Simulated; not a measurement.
# SiC (F-43m): V_Si, q = +1

Aim: the structure, spin and electronic states of V_Si in SiC (F-43m) with charge +1. The model is a cell of 54 host atoms with 1 Si taken out.

Main program and level: unnamed code; plane-wave PAW DFT, r2SCAN; relaxation and single points of a defect supercell at fixed charge in a uniform background.

### Step 1. The starting structure

The cell holds 53 atoms: 26 Si and 27 C. Cell: a = 8.964 Å, b = 8.964 Å, c = 8.964 Å, α = 60.0°, β = 60.0°, γ = 60.0°. It derives from SiC (space group F-43m). Nearest the centre at fractional (0.333, 0.667, 0.667): C34 at 1.83 Å, C30 at 1.83 Å, C18 at 1.83 Å, C35 at 1.83 Å, Si31 at 2.99 Å, Si25 at 2.99 Å, Si23 at 2.99 Å, Si5 at 2.99 Å. The cell carries charge +1.

The host's dielectric constants go in as inputs: 7.06 for the electrons alone, 10.43 with the ions, computed on the host (DFPT, PBEsol, on the r2SCAN cell), and a cell off the functional's own equilibrium shifts the ionic part.

The relaxed host is scaled by −3.0 % along all axes; the dielectric constants are those of the unstrained host.

The cell's shortest repeat is 9.0 Å.

The total moment is held at 3 μB.

### Step 2. Relaxation, r2SCAN

Each atom starts 0.05 Å or so off its site in a random direction: a symmetric start keeps its symmetry, and would miss off-centre moves and Jahn–Teller distortions. Forces are taken on a 2×2×2 shifted mesh. The cell holds 1 electron fewer than the neutral one, with a uniform background that keeps it neutral on the whole. The moment is locked at 3 μB to get this spin state; other moments, where tried, are runs of their own.

qp1_M3.relax/input.yaml

```yaml
crystal:
  lattice:
    - [0.0, 6.33884207, 6.33884207]
    - [6.33884207, 0.0, 6.33884207]
    - [6.33884207, 6.33884207, 0.0]
  atoms:
    - { symbol: Si, position: [0.0, 0.0, 0.0] }
    - { symbol: C, position: [0.08333333, 0.08333333, 0.08333333] }
    - { symbol: Si, position: [0.0, 0.0, 0.33333333] }
    - { symbol: C, position: [0.08333333, 0.08333333, 0.41666667] }
    - { symbol: Si, position: [0.0, 0.0, 0.66666667] }
    - { symbol: C, position: [0.08333333, 0.08333333, 0.75] }
    - { symbol: Si, position: [0.0, 0.33333333, 0.0] }
    - { symbol: C, position: [0.08333333, 0.41666667, 0.08333333] }
    - { symbol: Si, position: [0.0, 0.33333333, 0.33333333] }
    - { symbol: C, position: [0.08333333, 0.41666667, 0.41666667] }
    - { symbol: Si, position: [0.0, 0.33333333, 0.66666667] }
    - { symbol: C, position: [0.08333333, 0.41666667, 0.75] }
    - { symbol: Si, position: [0.0, 0.66666667, 0.0] }
    - { symbol: C, position: [0.08333333, 0.75, 0.08333333] }
    - { symbol: Si, position: [0.0, 0.66666667, 0.33333333] }
    - { symbol: C, position: [0.08333333, 0.75, 0.41666667] }
    - { symbol: Si, position: [0.0, 0.66666667, 0.66666667] }
    - { symbol: C, position: [0.08333333, 0.75, 0.75] }
    - { symbol: Si, position: [0.33333333, 0.0, 0.0] }
    - { symbol: C, position: [0.41666667, 0.08333333, 0.08333333] }
    - { symbol: Si, position: [0.33333333, 0.0, 0.33333333] }
    - { symbol: C, position: [0.41666667, 0.08333333, 0.41666667] }
    - { symbol: Si, position: [0.33333333, 0.0, 0.66666667] }
    - { symbol: C, position: [0.41666667, 0.08333333, 0.75] }
    - { symbol: Si, position: [0.33333333, 0.33333333, 0.0] }
    - { symbol: C, position: [0.41666667, 0.41666667, 0.08333333] }
    - { symbol: Si, position: [0.33333333, 0.33333333, 0.33333333] }
    - { symbol: C, position: [0.41666667, 0.41666667, 0.41666667] }
    - { symbol: Si, position: [0.33333333, 0.33333333, 0.66666667] }
    - { symbol: C, position: [0.41666667, 0.41666667, 0.75] }
    - { symbol: Si, position: [0.33333333, 0.66666667, 0.0] }
    - { symbol: C, position: [0.41666667, 0.75, 0.08333333] }
    - { symbol: Si, position: [0.33333333, 0.66666667, 0.33333333] }
    - { symbol: C, position: [0.41666667, 0.75, 0.41666667] }
    - { symbol: C, position: [0.41666667, 0.75, 0.75] }
    - { symbol: Si, position: [0.66666667, 0.0, 0.0] }
    - { symbol: C, position: [0.75, 0.08333333, 0.08333333] }
    - { symbol: Si, position: [0.66666667, 0.0, 0.33333333] }
    - { symbol: C, position: [0.75, 0.08333333, 0.41666667] }
    - { symbol: Si, position: [0.66666667, 0.0, 0.66666667] }
    - { symbol: C, position: [0.75, 0.08333333, 0.75] }
    - { symbol: Si, position: [0.66666667, 0.33333333, 0.0] }
    - { symbol: C, position: [0.75, 0.41666667, 0.08333333] }
    - { symbol: Si, position: [0.66666667, 0.33333333, 0.33333333] }
    - { symbol: C, position: [0.75, 0.41666667, 0.41666667] }
    - { symbol: Si, position: [0.66666667, 0.33333333, 0.66666667] }
    - { symbol: C, position: [0.75, 0.41666667, 0.75] }
    - { symbol: Si, position: [0.66666667, 0.66666667, 0.0] }
    - { symbol: C, position: [0.75, 0.75, 0.08333333] }
    - { symbol: Si, position: [0.66666667, 0.66666667, 0.33333333] }
    - { symbol: C, position: [0.75, 0.75, 0.41666667] }
    - { symbol: Si, position: [0.66666667, 0.66666667, 0.66666667] }
    - { symbol: C, position: [0.75, 0.75, 0.75] }
  host:
    repeats: [3, 3, 3]
    atoms:
      - { symbol: Si, position: [0.0, 0.0, 0.0] }
      - { symbol: C, position: [0.25, 0.25, 0.25] }
total_charge: 1
basis:
  ecutwfc: 500
  xc_grid: 2
hamiltonian:
  xc: r2scan
  pseudopotentials: { kind: paw, paw: { folder: soft_1 } }
kpoints:
  mp_grid: { grid: [2, 2, 2], shift: [0.5, 0.5, 0.5] }
magnetization:
  spin_polarized: true
  initial_magnetization: 3
  spin_locking: { lock_magnetization: hard }
scf:
  occupations: { method: fixed }
  max_iter: 80
output:
  forces: true
  charged_corrections:
    epsilon: 7.06
    static_epsilon: 10.43
    defect_position: [0.333333, 0.666667, 0.666667]
relax:
  f_tol: 0.02
  max_steps: 80
  random_displacement: { amplitude: 0.05, seed: 3568 }
checkpoint:
  write: "../qp1_M3.relax.run"
  compress: false
  write_wavefunctions: true
  write_every: 100000
```

Launch:

```sh
$ dft run input.yaml --threads 8 --pin off --max-ram 15073MiB --backend cpu --events-out ev --progress --plain --runs-dir out
```

Numbers of over 12 decimals in the logs are rounded to 6 here.

Output:

```text
[... repeated set-up lines and file paths are left out, and long positions are rounded to six places ...]
Warning: This run holds its total moment fixed (magnetization.spin_locking.lock_magnetization: hard) and mixes its density by anderson or broyden (scf.mixing.algorithm, typed or taken by auto). [...]
Engine: dft, aarch64-unknown-linux-gnu
Pseudopotentials: kind: paw
Pseudopotential: Si, paw, valence charge 4, recommended cutoff 500 eV (meta_gga), soft_1/Si.paw
Pseudopotential: C, paw, valence charge 4, recommended cutoff 500 eV (meta_gga), soft_1/C.paw
Functional definition: r2SCAN
  parameter k0 = 0.174
  parameter k1 = 0.065
  parameter a1 = 4.9479
  exchange = r2scan_x(k0 = k0, k1 = k1, a1 = a1)
  correlation = r2scan_c
Crystal: 53 atoms, lattice volume = 509.401 Å³
Basis set: ecut = 500 eV, 12939 PW (Γ), exchange–correlation on 144×144×144 points (8 copies of the dense FFT grid, shifted against one another)
Bands: 160, of which v1, the nominal top of the filled ones, is band 106 counted from 1 (105 counted from 0)
Symmetry: 1 space group operations
k-points: 4 of 8 (time reversal used)
Non-local potential: Si, projectors of the file, l = 0: 2, l = 1: 2, l = 2: 1
Non-local potential: C, projectors of the file, l = 0: 2, l = 1: 2, l = 2: 1
PAW form: soft (Blöchl's): semilocal exchange-correlation on the pseudo side does not see the compensation charge
PAW frozen core: Si, regenerated for the run's functional (the file was generated under x = pbe(κ = 0.804, μ = 0.219515), c = pbe(β = 0.066725))
PAW frozen core: C, regenerated for the run's functional (the file was generated under x = pbe(κ = 0.804, μ = 0.219515), c = pbe(β = 0.066725))
PAW one-centre angular grid: Si, 302 points (default); XC on 160 Gauss nodes
PAW one-centre angular grid: C, 302 points (default); XC on 219 of its mesh's 2255 points in the sphere
Initial density: superposition of atomic densities (chi_scale 0.1, normalization cell)
Starting moments: Σ|m| = 3 μB on 53 of 53 sites
Initial wavefunctions: pseudopotential atomic-orbital guess
Functional: x = r2scan, c = r2scan; τ floored in thin density (d = 2e-4 eV/Å³)
SCF iter   1: F=—  HF=-23461.443812 eV  |F-HF|=—  |Δ(HF+E_count)|=         —  Δρ=8.06e-2 (↑8.06e-2 ↓7.99e-2)  dr2=1.51e2  dr2_τ=4.23e0  dr2_m=4.80e-1  M=3.000 μB ∫|m|=3.002 μB  β_m=1.20  ethr=3.10e-3  ⟨swp⟩=5.0  Hψ=4494  notcnv=0  defer=404
preconditioner: auto → Resta (q_TF=auto, 2.356 Å⁻¹)  ε∞=3.8  [insulator: Δε(μ)=0.015 eV  Ē_g=14.213 eV  n_scr=112 (ndim 8)  ℏωp=23.9 eV  f_vac=0.000  ε∞_Penn≈3.8]
spin=Collinear: Resta preconditioning applied to the charge; magnetization (m = ρ↑ − ρ↓) channel mixes plain (no charge-response kernel on spin).
SCF iter   2: F=—  HF=-23432.731636 eV  |F-HF|=—  |Δ(HF+E_count)|=    2.87e1  Δρ=4.75e-2 (↑4.74e-2 ↓4.75e-2)  dr2=5.19e1  dr2_τ=2.16e-1  dr2_m=2.17e-2  M=3.000 μB ∫|m|=3.180 μB  β_m=1.20  ethr=3.10e-3  ⟨swp⟩=3.1  Hψ=2245  notcnv=0  defer=418  κ⁻¹=1.0e0(r=1)
SCF iter   3: F=—  HF=-23422.230709 eV  |F-HF|=—  |Δ(HF+E_count)|=    1.05e1  Δρ=1.72e-2 (↑1.72e-2 ↓1.69e-2)  dr2=4.36e0  dr2_τ=2.78e-2  dr2_m=2.39e-2  M=3.000 μB ∫|m|=3.312 μB  β_m=1.20  ethr=3.10e-3  ⟨swp⟩=3.1  Hψ=2077  notcnv=0  defer=413  κ⁻¹=7.4e-2(r=2)
SCF iter   4: F=—  HF=-23422.649540 eV  |F-HF|=—  |Δ(HF+E_count)|=   4.19e-1  Δρ=1.10e-2 (↑1.10e-2 ↓1.09e-2)  dr2=1.40e0  dr2_τ=9.75e-3  dr2_m=7.76e-3  M=3.000 μB ∫|m|=3.434 μB  β_m=1.20  ethr=2.07e-3  ⟨swp⟩=3.5  Hψ=1931  notcnv=0  defer=418  κ⁻¹=8.1e-3(r=3)
SCF iter   5: F=—  HF=-23422.916933 eV  |F-HF|=—  |Δ(HF+E_count)|=   2.67e-1  Δρ=5.03e-3 (↑4.99e-3 ↓5.03e-3)  dr2=2.86e-1  dr2_τ=3.53e-3  dr2_m=4.55e-3  M=3.000 μB ∫|m|=3.842 μB  β_m=1.20  ethr=6.63e-4  ⟨swp⟩=3.2  Hψ=1660  notcnv=0  defer=419  κ⁻¹=2.5e-3(r=4)
SCF iter   6: F=—  HF=-23422.992266 eV  |F-HF|=—  |Δ(HF+E_count)|=   7.53e-2  Δρ=1.44e-3 (↑1.32e-3 ↓1.44e-3)  dr2=3.76e-2  dr2_τ=3.14e-4  dr2_m=5.28e-4  M=3.000 μB ∫|m|=4.139 μB  β_m=1.20  ethr=1.36e-4  ⟨swp⟩=3.4  Hψ=1789  notcnv=0  defer=420  κ⁻¹=3.2e-4(r=5)
SCF iter   7: F=—  HF=-23423.000247 eV  |F-HF|=—  |Δ(HF+E_count)|=   7.98e-3  Δρ=5.89e-4 (↑5.89e-4 ↓5.68e-4)  dr2=4.86e-3  dr2_τ=4.09e-5  dr2_m=7.28e-5  M=3.000 μB ∫|m|=4.197 μB  β_m=1.20  ethr=1.78e-5  ⟨swp⟩=3.0  Hψ=1689  notcnv=0  defer=420  κ⁻¹=5.9e-5(r=6)
SCF iter   8: F=—  HF=-23423.003617 eV  |F-HF|=—  |Δ(HF+E_count)|=   3.37e-3  Δρ=3.77e-4 (↑3.66e-4 ↓3.77e-4)  dr2=1.60e-3  dr2_τ=1.33e-5  dr2_m=2.46e-5  M=3.000 μB ∫|m|=4.189 μB  β_m=1.20  ethr=2.30e-6  ⟨swp⟩=2.6  Hψ=1852  notcnv=0  defer=420  κ⁻¹=6.8e-6(r=7)
SCF iter   9: F=—  HF=-23423.004796 eV  |F-HF|=—  |Δ(HF+E_count)|=   1.18e-3  Δρ=1.37e-4 (↑1.35e-4 ↓1.37e-4)  dr2=2.12e-4  dr2_τ=2.47e-6  dr2_m=5.82e-6  M=3.000 μB ∫|m|=4.175 μB  β_m=1.20  ethr=7.58e-7  ⟨swp⟩=2.5  Hψ=1816  notcnv=0  defer=420  κ⁻¹=1.6e-6(r=8)
SCF iter  10: F=—  HF=-23423.004876 eV  |F-HF|=—  |Δ(HF+E_count)|=   7.95e-5  Δρ=4.98e-5 (↑4.10e-5 ↓4.98e-5)  dr2=2.74e-5  dr2_τ=3.77e-7  dr2_m=2.56e-6  M=3.000 μB ∫|m|=4.173 μB  β_m=1.20  ethr=1.00e-7  ⟨swp⟩=2.0  Hψ=1679  notcnv=0  defer=420  κ⁻¹=6.5e-7(r=8)
SCF iter  11: F=-23423.004915 eV  HF=-23423.004904 eV  |F-HF|=1.07e-5  |Δ(HF+E_count)|=   2.84e-5  Δρ=2.15e-5 (↑2.15e-5 ↓2.15e-5)  dr2=7.28e-6  dr2_τ=5.56e-8  dr2_m=2.13e-7  M=3.000 μB ∫|m|=4.175 μB  ethr=4.74e-9  ⟨swp⟩=4.0  Hψ=3627  notcnv=0
SCF 1 converged in 11 iterations: F = -23423.004915 eV  dr2 = 7.28e-6
  greatest PAW one-centre occupation: 0.713 electrons in one spin orbital (limit 2), on the C atom at site 34 (counted from 0), in its partial waves of l = 0
relax step   1: F+E_penalty+E_count = -23423.00491513 eV  Δ(F+E_penalty+E_count) = +0.000e0 eV  max|allowed force component| = 2.939e0 eV/Å  Δτ_max = 0.0000 Å  (11 SCF iters, dr2 threshold 1.00e-5 eV, accepted)
[... the SCF cycles and remarks between the steps are left out from here to the last step ...]
relax step   2: F+E_penalty+E_count = -23424.82490225 eV  Δ(F+E_penalty+E_count) = -1.820e0 eV  max|allowed force component| = 1.565e0 eV/Å  Δτ_max = 0.0826 Å  (7 SCF iters, dr2 threshold 1.00e-4 eV, accepted)
relax step   3: F+E_penalty+E_count = -23425.41401941 eV  Δ(F+E_penalty+E_count) = -5.891e-1 eV  max|allowed force component| = 8.021e-2 eV/Å  Δτ_max = 0.0387 Å  (7 SCF iters, dr2 threshold 1.00e-4 eV, accepted)
relax step   4: F+E_penalty+E_count = -23425.41002304 eV  Δ(F+E_penalty+E_count) = +3.996e-3 eV  max|allowed force component| = 1.654e-1 eV/Å  Δτ_max = 0.0152 Å  (8 SCF iters, dr2 threshold 4.02e-7 eV, rejected (line search))
[...]
SCF iter   4: F=—  HF=-23425.416576 eV  |F-HF|=—  |Δ(HF+E_count)|=   7.63e-5  Δρ=7.80e-5 (↑7.80e-5 ↓7.20e-5)  dr2=9.70e-5  dr2_τ=4.39e-7  dr2_m=4.48e-7  M=3.000 μB ∫|m|=4.251 μB  β_m=1.20  ethr=2.73e-7  ⟨swp⟩=3.0  Hψ=1795  notcnv=0  defer=418  κ⁻¹=1.8e-2(r=3)
SCF iter   5: F=—  HF=-23425.416858 eV  |F-HF|=—  |Δ(HF+E_count)|=   2.81e-4  Δρ=2.69e-5 (↑2.62e-5 ↓2.69e-5)  dr2=8.70e-6  dr2_τ=6.07e-8  dr2_m=3.27e-7  M=3.000 μB ∫|m|=4.252 μB  β_m=1.20  ethr=4.60e-8  ⟨swp⟩=2.5  Hψ=1663  notcnv=0  defer=399  κ⁻¹=2.3e-3(r=4)
SCF iter   6: F=—  HF=-23425.416861 eV  |F-HF|=—  |Δ(HF+E_count)|=   2.85e-6  Δρ=1.78e-5 (↑1.65e-5 ↓1.78e-5)  dr2=3.77e-6  dr2_τ=1.98e-8  dr2_m=4.29e-8  M=3.000 μB ∫|m|=4.252 μB  β_m=1.20  ethr=4.12e-9  ⟨swp⟩=2.0  Hψ=1524  notcnv=0  defer=399  κ⁻¹=6.1e-4(r=5)
SCF iter   7: F=—  HF=-23425.416862 eV  |F-HF|=—  |Δ(HF+E_count)|=   1.13e-6  Δρ=8.61e-6 (↑8.61e-6 ↓7.98e-6)  dr2=8.41e-7  dr2_τ=4.61e-9  dr2_m=9.53e-9  M=3.000 μB ∫|m|=4.252 μB  β_m=1.20  ethr=1.78e-9  ⟨swp⟩=2.0  Hψ=1616  notcnv=0  defer=399  κ⁻¹=1.1e-4(r=6)
SCF iter   8: F=—  HF=-23425.416862 eV  |F-HF|=—  |Δ(HF+E_count)|=   2.84e-7  Δρ=3.21e-6 (↑3.21e-6 ↓2.26e-6)  dr2=9.55e-8  dr2_τ=6.42e-10  dr2_m=4.08e-9  M=3.000 μB ∫|m|=4.252 μB  β_m=1.20  ethr=4.74e-11  ⟨swp⟩=3.0  Hψ=4422  notcnv=0  κ⁻¹=3.5e-5(r=7)
SCF iter   9: F=-23425.416862 eV  HF=-23425.416862 eV  |F-HF|=5.17e-9  |Δ(HF+E_count)|=   4.63e-8  Δρ=1.04e-6 (↑1.04e-6 ↓9.76e-7)  dr2=1.44e-8  dr2_τ=1.35e-10  dr2_m=7.81e-10  M=3.000 μB ∫|m|=4.252 μB  ethr=4.52e-11  ⟨swp⟩=3.4  Hψ=3020  notcnv=0
SCF 5 converged in 9 iterations: F = -23425.416862 eV  dr2 = 1.44e-8
relax step   5: F+E_penalty+E_count = -23425.41686201 eV  Δ(F+E_penalty+E_count) = -2.843e-3 eV  max|allowed force component| = 1.711e-2 eV/Å  Δτ_max = 0.0074 Å  (9 SCF iters, accepted)
NSCF: frozen V_eff on 4 k-points
the band table was solved once a step of the walk had ended and its energy, with any forces and stress, was formed, with the checks that follow a solve (7791 applications of the Hamiltonian). They found nothing against the state; [...]
iter 1 solved again at ethr=6.82e-12 eV; its pass at ethr=3.10e-3 eV (dr2=1.44e-8 eV) is discarded
SCF iter   1: F=—  HF=-23425.416862 eV  |F-HF|=—  |Δ(HF+E_count)|=         —  Δρ=1.04e-6 (↑1.04e-6 ↓9.76e-7)  dr2=1.44e-8  dr2_τ=1.35e-10  dr2_m=7.87e-10  M=3.000 μB ∫|m|=4.252 μB  β_m=1.20  ethr=6.82e-12  ⟨swp⟩=1.0  Hψ=3552  notcnv=0
SCF iter   2: F=-23425.416862 eV  HF=-23425.416862 eV  |F-HF|=3.85e-9  |Δ(HF+E_count)|=   5.42e-9  Δρ=7.59e-7 (↑6.88e-7 ↓7.59e-7)  dr2=7.48e-9  dr2_τ=4.98e-11  dr2_m=2.11e-10  M=3.000 μB ∫|m|=4.252 μB  ethr=6.81e-12  ⟨swp⟩=3.0  Hψ=2722  notcnv=0
SCF 6 converged in 2 iterations: F = -23425.416862 eV  dr2 = 7.48e-9
NSCF: frozen V_eff on 4 k-points
the band table was solved once a step of the walk had ended and its energy, with any forces and stress, was formed, with the checks that follow a solve (4890 applications of the Hamiltonian). They found nothing against the state; [...]
SCF converged after 2 iterations
Stability not checked: this state was not tested for a lower state beside it, because the mixer in use, unlike msr1, does not test its closes by its own steps (another_mixer; see scf.mixing.algorithm and scf.lower_state_search)
Magnetization: 3.0000 μB (107.0000 up, 104.0000 down)
Absolute magnetization: 4.2628 μB (∫|ρ↑−ρ↓|, with the PAW one-centre terms)
Spin contamination: 0.4436 ħ² per cell (⟨S²⟩ above its minimum at these occupations)
Per-site moments (μB) at R_I (Å): [(0.00168354, 0.753006), (0.023434, 0.753006), (0.00176856, 0.752642), [... 50 left out ...]
Free energy (F): -23425.416862 eV
Harris-Foulkes:  -23425.416862 eV  (|F-HF|=3.85e-9)
Internal energy: -23425.416862 eV  (E = F + TS)
E sigma→0 (E₀):  -23425.416862 eV
Fermi energy:    10.177180 (↑ 10.406848, ↓ 9.947512) eV
--- Per-component energies (eV) ---
  E_band       = 784.791305
  E_kinetic    = 3666.735002
  E_local      = -2577.664128  (includes V_loc(G=0)·N_el)
  E_nonlocal   = 1197.643617
  E_hartree    = 888.721695
  E_xc         = -2712.665368
  E_vxc        = -3164.579803  (∫ρ·V_xc dr)
  E_paw        = -16229.039245  (= ΣΔE_a)
  E_vpaw       = -261.525280  (= ΣTr[D̂ρ^β])
  E_aug_tail   = 0.000359  (compensation charges beyond the density's cutoff)
  E_vtau       = 146.738407  (kinetic-family band-sum trace: ∫τ·v_τ [+ j·A + Jᵃ·Aᵃ] dr)
  E_ewald      = -7656.492640
  E_core_change = -2.656155  (= ΣΔE_core)
  E_smearing   = -0.000000  (= −TS)
  E_closure    = 0.000000  (closes the sum)
  E_deformation_potential = 19.314587  (in the stress; not in F)
  Σ components = -23425.416862   (vs F -23425.416862, Δ=0.00e0)
--- Forces (eV/Å), atoms counted from 1 ---
  atom   1  Si     0.00955834    -0.00944020    -0.00458545
  atom   2  C     -0.01635177     0.00842896     0.00644915
  [... 2 atoms left out ...]
  atom   5  Si     0.00392198    -0.00308193     0.00384873
  [... 7 atoms left out ...]
  atom  13  Si     0.00550894    -0.00019200    -0.00351262
  [... 4 atoms left out ...]
  atom  18  C      0.01077891    -0.01070498    -0.00915855
  [... 4 atoms left out ...]
  atom  23  Si     0.00743312    -0.01219227    -0.00481160
  [... 6 atoms left out ...]
  atom  30  C     -0.00480682     0.00713314     0.00054549
  atom  31  Si     0.00788294    -0.00652089    -0.00716014
  [... 2 atoms left out ...]
  atom  34  C     -0.00476066    -0.00033277     0.00711014
  atom  35  C     -0.00217170     0.00734791     0.00744255
  [... 10 atoms left out ...]
  atom  46  Si     0.00447959    -0.00062766     0.00077684
  [... 5 atoms left out ...]
  atom  52  Si     0.01437372    -0.00206938    -0.00646526
  [... 1 atom left out ...]
  max |Σ_I F_I| component: 6.66e-3 eV/Å
--- Charged-cell corrections in eV (Makov–Payne, q = +1.000 e, ε = 10.430) ---
  F (periodic)     = -23425.416862  (uncorrected; the corrections below are reported, never added to it)
  E_corr1          = +0.249646  (monopole, q²α_M/2εL)
  F Makov-Payne    = -23425.167216  (F + E_corr1; no measured alignment; for a localised charge, not one spread in a band: unchecked)
  no potential alignment in this run, which stands beside a crystal: run the host's input off dft write-host-input, and read the two finished runs by dft place-levels (neither reads a slab, a wire or a sheet, whose cell leaves a vacuum)
--- Band table (eV; the first three rows and the last of 8) ---
  k-point 0 ↑: bands = ["-6.5987", "-5.4397", "-4.7401", "-4.7161", [... 152 left out ...] "19.6902", "19.7010", "19.7159", "19.7553"]
  k-point 1 ↑: bands = ["-6.2176", "-5.8174", "-5.4237", "-5.0788", [... 152 left out ...] "19.4782", "19.4870", "19.5604", "19.7075"]
  [... further k-points left out ...]
--- Relaxed structure (5 steps of the walk, 4 accepted, 0 SCFs on fresh bases) ---
  F+E_penalty+E_count = -23425.41686201 eV   max|allowed force component| = 1.711e-2 eV/Å
  atoms:
    - { symbol: Si, position: [0.000834, 7.563262667683392e-5, 0.000356] }
    - { symbol: C, position: [0.084138, 0.082738, 0.083789] }
    [... 2 atoms left out ...]
    - { symbol: Si, position: [0.004611, 0.000461, 0.665052] }
    [... 7 atoms left out ...]
    - { symbol: Si, position: [0.005011, 0.664334, 0.000881] }
    [... 4 atoms left out ...]
    - { symbol: C, position: [0.075434, 0.752736, 0.753268] }
    [... 4 atoms left out ...]
    - { symbol: Si, position: [0.332498, 0.000812, 0.665893] }
    [... 6 atoms left out ...]
    - { symbol: C, position: [0.420226, 0.403483, 0.755534] }
    - { symbol: Si, position: [0.332736, 0.665581, 0.001044] }
    [... 2 atoms left out ...]
    - { symbol: C, position: [0.420210, 0.754758, 0.404466] }
    - { symbol: C, position: [0.420146, 0.754807, 0.755343] }
    [... 10 atoms left out ...]
    - { symbol: Si, position: [0.666902, 0.336389, 0.665984] }
    [... 5 atoms left out ...]
    - { symbol: Si, position: [0.666853, 0.665389, 0.665546] }
    [... 1 atom left out ...]
```

It took 5.4 min on 8 threads of Arm Neoverse N1, shared host; peak memory 4.5 GiB.

Relaxation path:

```
step  energy less that of the first step (eV)  largest force component (eV/Å)
   1                                   0.0000                          2.9390
   2                                  -1.8200                          1.5654
   3                                  -2.4091                          0.0802
   4                                  -2.4051                          0.1654
   5                                  -2.4119                          0.0171
```

Relaxation step 4 was tried and not accepted.

The atoms that moved most (Å, from the sites as typed, ahead of the random displacement, the mean shift of all atoms taken out):

```
atom      dx      dy      dz  length
 C30  -0.051   0.051  -0.064   0.096
 C34  -0.049  -0.062   0.050   0.093
 C35   0.062   0.049   0.049   0.093
 C18   0.036  -0.036  -0.036   0.063
Si13  -0.011   0.030   0.014   0.035
Si17  -0.028   0.013   0.013   0.033
 Si5  -0.009   0.012   0.029   0.033
Si46   0.013  -0.010   0.018   0.024
```

The largest force component ends at 0.0171 eV/Å, within the tolerance of 0.02 eV/Å. The energy fell by 2.41 eV, counted from the randomly displaced start.

The atoms nearest to the centre after the run:

```
atom  distance (Å)
 C18         1.888
 C34         1.919
 C30         1.926
 C35         1.930
Si17         2.963
 Si5         2.970
Si13         2.970
Si33         2.973
Si50         2.974
Si46         2.976
Si29         2.977
Si52         2.979
Si21         2.980
Si25         2.987
Si23         2.988
Si31         2.990
```

(Continued in part 2 of 2.)

[Logs are printed without paths, hosts, clocks, repeated set-up lines and the standing remarks that a program may print on its own settings, such as how far it seeks lower states.]

[Hosts, paths, dates, database ids (printed as entryN), source tags and the programs' standing remarks are cut or masked in the printed files.]

[A defect's name tells the site on which it was built; relaxed atoms can leave that site.]

[For some hosts the program warned that the k-mesh of the response run may be too coarse for force constants and the static dielectric constant; such warnings are not shown here.]
